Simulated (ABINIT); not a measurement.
## Beyond one shot: CsBH4 (F-43m)

Aim: iterate the self-energy on CsBH4 (F-43m) and follow the gap from cycle to cycle.

Calculated with ABINIT 10.8.3; LDA and many-body steps on it, plane waves.

## 1. The structure

It takes space group F-43m (No. 216, cubic). The conventional cell has a = 7.332 Å, b = 7.332 Å, c = 7.332 Å, α = 90.00°, β = 90.00°, γ = 90.00°. Nearest to Cs lie 12 H at 3.12 Å and 6 B at 3.67 Å. B has 4 H at 1.23 Å and 6 Cs at 3.67 Å nearest. Nearest to H lie 1 B at 1.23 Å and 3 H at 2.00 Å and 3 Cs at 3.12 Å. Farther neighbours are not listed.

The cell and positions are those that the Materials Project relaxed with its own functionals (PBE, PBE+U or r2SCAN), kept fixed. Spin-orbit coupling is left out unless a step names it.

## 2. Empty states on the mesh, 2×2×2 mesh, 52 bands

This step: ABINIT 10.8.3; DFT, LDA, plane waves, norm-conserving pseudopotentials.

The sums over transitions need many empty states on a uniform mesh; this step solves for them.

run.abi

```
acell 3*1.0 Angstrom
rprim 
  0.000000000000 3.665985860000 3.665985860000
  3.665985860000 0.000000000000 3.665985860000
  3.665985860000 3.665985860000 0.000000000000
ntypat 3
znucl 55 5 1
natom 6
typat 1 2 3 3 3 3
xred 
  0.000000000000 0.000000000000 0.000000000000
  0.500000000000 0.500000000000 0.500000000000
  0.596621622500 0.596621622500 0.596621622500
  0.210135132500 0.596621622500 0.596621622500
  0.596621622500 0.596621622500 0.210135132500
  0.596621622500 0.210135132500 0.596621622500
pp_dirpath "pseudos"
pseudos "Cs.upf, B.upf, H.upf"
ecut 34
ngkpt 2 2 2
nshiftk 1
shiftk 0 0 0
kptopt 1
chksymbreak 0
iscf -2
irdden 1
istwfk *1
nband 52
nbdbuf 4
tolwfr 1e-09
nstep 60
prtvol 0
indata_prefix "in"
outdata_prefix "out"
tmpdata_prefix "tmp"
```

Command:

```
$ OMP_NUM_THREADS=1 mpirun -n 4 abinit run.abi > log
```

Numbers of over 12 decimals in the logs are rounded to 6 here.

Log:

```text
.Version 10.8.3 of ABINIT. v10.8.2 released Aug 2026.

 Symmetries : space group F-4 3 m (#216); Bravais cF (face-center cubic)
[... echo of the input left out ...]
== DATASET  1 ==================================================================
-   mpi_nproc: 4, omp_nthreads: 1 (-1 if OMP is not activated)
-    --> not optimal distribution: autoparal keyword recommended in input file <--

--- !DatasetInfo
iteration_state: {dtset: 1, }
dimensions: {natom: 6, nkpt: 3, mband: 52, nsppol: 1, nspinor: 1, nspden: 1, mpw: 6346, }
cutoff_energies: {ecut:  34.0, pawecutdg:  -1.0, }
[...]
0.63899    0.64235    0.73846    0.75624    0.75624    0.76283    0.76283    0.76283
   0.78476    0.78476    0.78476    0.94599    1.00497    1.00497    1.00497    1.01192
   1.01192    1.01192    1.03773    1.03775
 prteigrs : prtvol=0 or 1, do not print more k-points.

== END DATASET(S) ==============================================================
================================================================================

 -outvars: echo values of variables after computation  --------
            nband          52
             nkpt           3
          spgroup         216
 [... the other variables as echoed above ...]

 Calculation completed.
```

Wall time 16 s (4 MPI ranks of Arm Neoverse V1, shared host); peak memory 0.31 GiB; 63 s of CPU time.

Numbers from this step:

- gap: 5.297 eV
- k of the valence top: 0.5, 0.5, 0
- k of the conduction bottom: 0.5, 0.5, 0
- least direct gap: 5.297 eV
- k points computed: 3
- lowest point of the top converged band, above the valence top: 27.76 eV

On this mesh the gap is 5.297 eV.

The density comes from a self-consistent run that is not shown.

## 3. Screening, 2×2×2 mesh, 48 bands, screening to 87.1 eV

The RPA dielectric matrix is built and inverted for each q.

This step: RPA screening on LDA, plane waves, norm-conserving pseudopotentials.

Edit run.abi of step 2 so:

```diff
@@ -24,10 +24,11 @@
 chksymbreak 0
-iscf -2
-irdden 1
 istwfk *1
-nband 52
-nbdbuf 4
-tolwfr 1e-09
-nstep 60
-prtvol 0
+occopt 1
+irdwfk 1
+optdriver 3
+nband 48
+ecuteps 3.2
+inclvkb 2
+awtr 1
+symchi 1
 indata_prefix "in"
```

Log:

```text
.Version 10.8.3 of ABINIT. v10.8.2 released Aug 2026.

 Symmetries : space group F-4 3 m (#216); Bravais cF (face-center cubic)
[... echo of the input left out ...]
== DATASET  1 ==================================================================
-   mpi_nproc: 4, omp_nthreads: 1 (-1 if OMP is not activated)

--- !DatasetInfo
iteration_state: {dtset: 1, }
dimensions: {natom: 6, nkpt: 3, mband: 48, nsppol: 1, nspinor: 1, nspden: 1, mpw: 6346, }
cutoff_energies: {ecut:  34.0, pawecutdg:  -1.0, }
electrons: {nelect:   1.60000000E+01, charge:   0.00000000E+00, occopt:   1.00000000E+00, tsmear:   1.00000000E-02, }

 SCREENING: Calculation of the susceptibility and dielectric matrices

 Based on a program developped by R.W. Godby, V. Olevano, G. Onida, and L. Reining.
 Incorporated in ABINIT by V. Olevano, G.-M. Rignanese, and M. Torrent.
.Using double precision arithmetic ; gwpc =  8

[... cell and pseudopotentials left out ...]
--------------------------------------------------------------------------------

 ==== K-mesh for the wavefunctions ====
 Number of points in the irreducible wedge :     3
[... list of points left out ...]
 Together with 24 symmetry operations and time-reversal symmetry
 yields     8 points in the full Brillouin Zone.

 ==== Q-mesh for the screening function ====
 Number of points in the irreducible wedge :     3
[... list of points left out ...]
 Together with 24 symmetry operations and time-reversal symmetry
 yields     8 points in the full Brillouin Zone.

 setmesh: FFT mesh size selected  =    36x   36x   36
          total number of points  =        46656

 vcoul_init : cutoff-mode = AUXILIARY_FUNCTION
 q-points for optical limit:   1
     1)      0.000010    0.000020    0.000030

- screening: taking advantage of time-reversal symmetry
- Maximum band index for partially occupied states nbvw = 8
- Remaining bands to be divided among processors   nbcw = 40
- Number of bands treated by each node ~10

 Number of electrons calculated from density =   16.0000; Expected =   16.0000
 average of density, n =  0.024061
 r_s =    2.1488
 omega_plasma =   14.9629 [eV]

 calculating chi0 at frequencies [eV] :
  1    0.000000E+00    0.000000E+00
  2    0.000000E+00    1.496291E+01

--------------------------------------------------------------------------------
  q-point number  1        q = ( 0.000000, 0.000000, 0.000000) [r.l.u.]
--------------------------------------------------------------------------------
[... chi0 elements left out ...]
 For q-point:  0.000010 0.000020 0.000030
  dielectric constant =   2.3553
  dielectric constant without local fields =   2.7402

  Average fulfillment of the sum rule on Im[epsilon] for q-point    1 :     57.63  [%]
[... wings left out ...]
  q-point number  2        q = ( 0.500000, 0.000000, 0.000000) [r.l.u.]
--------------------------------------------------------------------------------
[... chi0 elements left out ...]
  Average fulfillment of the sum rule on Im[epsilon] for q-point    2 :     71.59  [%]

 [... 1 further q-points ...]
```

Run time: 4.5 s. Hardware: 4 MPI ranks; peak memory 0.68 GiB; 18 s of CPU time.

This step gave:

| Item | Value |
| --- | --- |
| ε∞ with local fields, on this mesh, along the program's q direction | 2.355 |
| the same without local fields | 2.740 |
| plasma frequency | 14.96 eV |
| plane waves in the screening matrix | 169 |

Local fields lower ε∞ by 14 %. On a Γ-centred mesh this coarse the value itself is usually too large, while a short band sum pulls it down.

## 4. G0W0

The self-energy is evaluated for the states that the input lists, and the levels follow from it, in one-shot runs by the linearised quasiparticle equation.

This step: G0W0 on LDA, plane waves, norm-conserving pseudopotentials.

Edit run.abi of step 3 so:

```diff
@@ -27,8 +27,17 @@
 irdwfk 1
-optdriver 3
+optdriver 4
 nband 48
+gwcalctyp 0
+ecutsigx 34
+symsigma 1
+nkptgw 2
+kptgw 
+  0.5000000000 0.5000000000 0.0000000000
+  0.0000000000 0.0000000000 0.0000000000
+bdgw 
+  7 10
+  6 12
 ecuteps 3.2
-inclvkb 2
-awtr 1
-symchi 1
+irdscr 1
+ppmodel 1
 indata_prefix "in"
```

Log:

```text
.Version 10.8.3 of ABINIT. v10.8.2 released Aug 2026.

 Symmetries : space group F-4 3 m (#216); Bravais cF (face-center cubic)
[... echo of the input left out ...]
== DATASET  1 ==================================================================
-   mpi_nproc: 4, omp_nthreads: 1 (-1 if OMP is not activated)

--- !DatasetInfo
iteration_state: {dtset: 1, }
dimensions: {natom: 6, nkpt: 3, mband: 48, nsppol: 1, nspinor: 1, nspden: 1, mpw: 6346, }
cutoff_energies: {ecut:  34.0, pawecutdg:  -1.0, }
electrons: {nelect:   1.60000000E+01, charge:   0.00000000E+00, occopt:   1.00000000E+00, tsmear:   1.00000000E-02, }

 SIGMA: Calculation of the GW corrections

 Based on a program developped by R.W. Godby, V. Olevano, G. Onida, and L. Reining.
 Incorporated in ABINIT by V. Olevano, G.-M. Rignanese, and M. Torrent.
.Using double precision arithmetic ; gwpc =  8

[... cell and pseudopotentials left out ...]
--------------------------------------------------------------------------------

 ==== K-mesh for the wavefunctions ====
 Number of points in the irreducible wedge :     3
[... list of points left out ...]
 Together with 24 symmetry operations and time-reversal symmetry
 yields     8 points in the full Brillouin Zone.

 ==== Q-mesh for screening function ====
 Number of points in the irreducible wedge :     3
[... list of points left out ...]
 Together with 24 symmetry operations and time-reversal symmetry
 yields     8 points in the full Brillouin Zone.

 vcoul_init : cutoff-mode = AUXILIARY_FUNCTION
 q-points for optical limit:   1
     1)      0.000010    0.000020    0.000030
 setmesh: FFT mesh size selected  =    54x   54x   54
          total number of points  =       157464

 Number of electrons calculated from density =   16.0000; Expected =   16.0000
 average of density, n =  0.024061
 r_s =    2.1488
 omega_plasma =   14.9629 [eV]

 === KS Band Gaps ===
  >>>> For spin  1
   Minimum direct gap =   5.2971 [eV], located at k-point      :   0.5000  0.5000  0.0000
   Fundamental gap    =   5.2971 [eV], Top of valence bands at :   0.5000  0.5000  0.0000
                                       Bottom of conduction at :   0.5000  0.5000  0.0000
 SIGMA fundamental parameters:
 PLASMON POLE MODEL  1
 number of plane-waves for SigmaX                 6231
 number of plane-waves for SigmaC and W            169
 number of plane-waves for wavefunctions          6231
 number of bands                                    48
 number of independent spin polarizations            1
 number of spinorial components                      1
 number of k-points in IBZ                           3
 number of q-points in IBZ                           3
 number of symmetry operations                      24
 number of k-points in BZ                            8
 number of q-points in BZ                            8
 number of frequencies for dSigma/dE                 9
 frequency step for dSigma/dE [eV]                0.25
 number of omega for Sigma on real axis              0
 max omega for Sigma on real axis  [eV]           0.00
 zcut for avoiding poles [eV]                     0.10

 EPSILON^-1 parameters (SCR file):
 dimension of the eps^-1 matrix on file            169
 dimension of the eps^-1 matrix used               169
 number of plane-waves for wavefunctions          6231
 number of bands                                    48
 number of q-points in IBZ                           3
 number of frequencies                               2
 number of real frequencies                          1
 number of imag frequencies                          1

 matrix elements of self-energy operator (all in [eV])

 Perturbative Calculation

--- !SelfEnergy_ee
iteration_state: {dtset: 1, }
kpoint     : [   0.500,    0.500,    0.000, ]
spin       : 1
KS_gap     :    5.297
QP_gap     :    7.943
Delta_QP_KS:    2.646
data: !SigmaeeData |
     Band     E0 <VxcDFT>   SigX SigC(E0)      Z dSigC/dE  Sig(E)    E-E0       E
        7  -1.916 -12.132 -15.856   2.389   0.814  -0.228 -13.219  -1.087  -3.003
        8  -1.916 -12.132 -15.856   2.389   0.814  -0.228 -13.219  -1.087  -3.003
        9   3.381  -6.841  -2.774  -2.279   0.872  -0.147  -5.282   1.559   4.940
       10   5.981  -7.806  -3.071  -2.551   0.864  -0.157  -5.919   1.887   7.867

--- !SelfEnergy_ee
iteration_state: {dtset: 1, }
kpoint     : [   0.000,    0.000,    0.000, ]
spin       : 1
KS_gap     :    5.702
QP_gap     :    8.424
Delta_QP_KS:    2.722
data: !SigmaeeData |
     Band     E0 <VxcDFT>   SigX SigC(E0)      Z dSigC/dE  Sig(E)    E-E0       E
        6  -1.942 -12.060 -15.855   2.433   0.812  -0.231 -13.166  -1.106  -3.049
        7  -1.942 -12.060 -15.855   2.433   0.812  -0.231 -13.166  -1.106  -3.049
        8  -1.942 -12.060 -15.855   2.433   0.812  -0.231 -13.166  -1.106  -3.049
        9   3.759  -7.386  -3.113  -2.404   0.864  -0.157  -5.771   1.616   5.375
       10   4.778  -7.622  -3.174  -2.364   0.867  -0.153  -5.814   1.808   6.586
       11   4.778  -7.622  -3.174  -2.364   0.867  -0.153  -5.814   1.808   6.586
       12   4.778  -7.622  -3.174  -2.364   0.867  -0.153  -5.814   1.808   6.586

== END DATASET(S) ==============================================================
================================================================================

 -outvars: echo values of variables after computation  --------
           etotal      0.0000000000E+00
            nband          48
             nkpt           3
          spgroup         216
 [... the other variables as echoed above ...]

 Calculation completed.
```

Run time: 4.2 s. Hardware: 4 MPI ranks; peak memory 0.61 GiB.

Numbers from this step:

* G0W0 gap on the points computed: 7.943 eV
* starting gap on the mesh: 5.297 eV
* k of the valence top: 0.5, 0.5, 0
* k of the conduction bottom: 0.5, 0.5, 0
* Z at the valence top: 0.814
* Z at the conduction bottom: 0.872
* least direct G0W0 gap on the computed points: 7.943 eV

The gap on the mesh goes from 5.30 eV to 7.94 eV, a correction of +2.65 eV.

## 5. Self-consistent COHSEX, cycle 1

This step: self-consistent COHSEX on LDA, plane waves, norm-conserving pseudopotentials.

Edit run.abi of step 4 so:

```diff
@@ -29,15 +29,16 @@
 nband 48
-gwcalctyp 0
+gwcalctyp 27
 ecutsigx 34
-symsigma 1
-nkptgw 2
+symsigma 0
+nkptgw 3
 kptgw 
+  0.0000000000 0.0000000000 0.0000000000
+  0.5000000000 0.0000000000 0.0000000000
   0.5000000000 0.5000000000 0.0000000000
-  0.0000000000 0.0000000000 0.0000000000
 bdgw 
-  7 10
-  6 12
+  1 15
+  1 15
+  1 15
 ecuteps 3.2
 irdscr 1
-ppmodel 1
 indata_prefix "in"
```

Log:

```text
.Version 10.8.3 of ABINIT. v10.8.2 released Aug 2026.

 Symmetries : space group F-4 3 m (#216); Bravais cF (face-center cubic)
[... echo of the input left out ...]
== DATASET  1 ==================================================================
-   mpi_nproc: 4, omp_nthreads: 1 (-1 if OMP is not activated)

--- !DatasetInfo
iteration_state: {dtset: 1, }
dimensions: {natom: 6, nkpt: 3, mband: 48, nsppol: 1, nspinor: 1, nspden: 1, mpw: 6346, }
cutoff_energies: {ecut:  34.0, pawecutdg:  -1.0, }
electrons: {nelect:   1.60000000E+01, charge:   0.00000000E+00, occopt:   1.00000000E+00, tsmear:   1.00000000E-02, }

 SIGMA: Calculation of the GW corrections

 Based on a program developped by R.W. Godby, V. Olevano, G. Onida, and L. Reining.
 Incorporated in ABINIT by V. Olevano, G.-M. Rignanese, and M. Torrent.
.Using double precision arithmetic ; gwpc =  8

[... cell and pseudopotentials left out ...]
--------------------------------------------------------------------------------

 ==== K-mesh for the wavefunctions ====
 Number of points in the irreducible wedge :     3
[... list of points left out ...]
 Together with 24 symmetry operations and time-reversal symmetry
 yields     8 points in the full Brillouin Zone.

 ==== Q-mesh for screening function ====
 Number of points in the irreducible wedge :     3
[... list of points left out ...]
 Together with 24 symmetry operations and time-reversal symmetry
 yields     8 points in the full Brillouin Zone.

 vcoul_init : cutoff-mode = AUXILIARY_FUNCTION
 q-points for optical limit:   1
     1)      0.000010    0.000020    0.000030
 setmesh: FFT mesh size selected  =    54x   54x   54
          total number of points  =       157464

 Number of electrons calculated from density =   16.0000; Expected =   16.0000
[...]
--- !SelfEnergy_ee
iteration_state: {dtset: 1, }
kpoint     : [   0.500,    0.000,    0.000, ]
spin       : 1
KS_gap     :    7.209
QP_gap     :   11.109
Delta_QP_KS:    3.899
data: !SigmaeeData |
     Band     E_DFT   <VxcDFT>   E(N-1)  <Hhartree>   SigX  SigC[E(N-1)]    Z     dSigC/dE  Sig[E(N)]  DeltaE  E(N)_pert E(N)_diago
[...]
--- !SelfEnergy_ee
iteration_state: {dtset: 1, }
kpoint     : [   0.500,    0.500,    0.000, ]
spin       : 1
KS_gap     :    5.297
QP_gap     :    9.249
Delta_QP_KS:    3.952
data: !SigmaeeData |
     Band     E_DFT   <VxcDFT>   E(N-1)  <Hhartree>   SigX  SigC[E(N-1)]    Z     dSigC/dE  Sig[E(N)]  DeltaE  E(N)_pert E(N)_diago
[...]
14     8.014    -9.039     8.014    17.053    -3.881    -3.755     1.000     0.000    -7.636     1.403     9.417     9.413
       15     8.014    -9.039     8.014    17.053    -3.881    -3.756     1.000     0.000    -7.638     1.402     9.415     9.420

 New Fermi energy :       -1.466445E-02 Ha ,   -3.990400E-01 eV
 New Exchange energy :    -5.036593E+00 Ha ,   -1.370527E+02 eV

 === QP Band Gaps ===
  >>>> For spin  1
   Minimum direct gap =   9.2468 [eV], located at k-point      :   0.5000  0.5000  0.0000
   Fundamental gap    =   9.2468 [eV], Top of valence bands at :   0.5000  0.5000  0.0000
                                       Bottom of conduction at :   0.5000  0.5000  0.0000

 writing QP data on file : out_QPS

 Convergence of QP corrections
 >>>>> For spin  1 <<<<<
.  kptgw no:  1; Maximum DeltaE = (  -4.842   0.000) for band index:  1
.  kptgw no:  2; Maximum DeltaE = (  -4.839   0.000) for band index:  1
.  kptgw no:  3; Maximum DeltaE = (  -4.837   0.000) for band index:  1

== END DATASET(S) ==============================================================
================================================================================

 -outvars: echo values of variables after computation  --------
           etotal      0.0000000000E+00
            nband          48
             nkpt           3
          spgroup         216
 [... the other variables as echoed above ...]

 Calculation completed.
```

The job ended after 6.7 s (4 MPI ranks; peak memory 0.86 GiB).

This step gave:

```yaml
quasiparticle_gap_on_the_points_computed: 9.246 eV
gap_of_the_density_functional_on_the_mesh: 5.297 eV
k_of_the_valence_top: 0.5, 0.5, 0
k_of_the_conduction_bottom: 0.5, 0.5, 0
z_at_the_valence_top: 1
z_at_the_conduction_bottom: 1
least_direct_quasiparticle_gap_on_the_computed_points: 9.246 eV
```

Against G0W0 in ABINIT (2×2×2 mesh, 48 bands, screening to 87.1 eV, Godby-Needs plasmon pole), the gap moves by +1.303 eV.

(Continued in part 2 of 3.)

[Paths, hosts, dates, memory and timing lines, banners, echoed tables and standing remarks are left out of the program output.]

[Logs are printed without paths, hosts, clocks, repeated set-up lines and the standing remarks that a program may print on its own settings, such as how far it seeks lower states.]

[Runs of the session that timed out or met a known fault of the program may be left out.]

[Hosts, paths, dates, database ids (printed as entryN), source tags and the programs' standing remarks are cut or masked in the printed files.]

[G0W0 gaps are taken among the corrected bands and points alone; a level outside them can change the order at an edge.]

[Where the unnamed code stands beside ABINIT at settings called matched, ABINIT's density can come from a denser mesh and the files from another edition; pairs whose starting gaps differed by over 0.03 eV were left out, so agreement reads better than it is.]
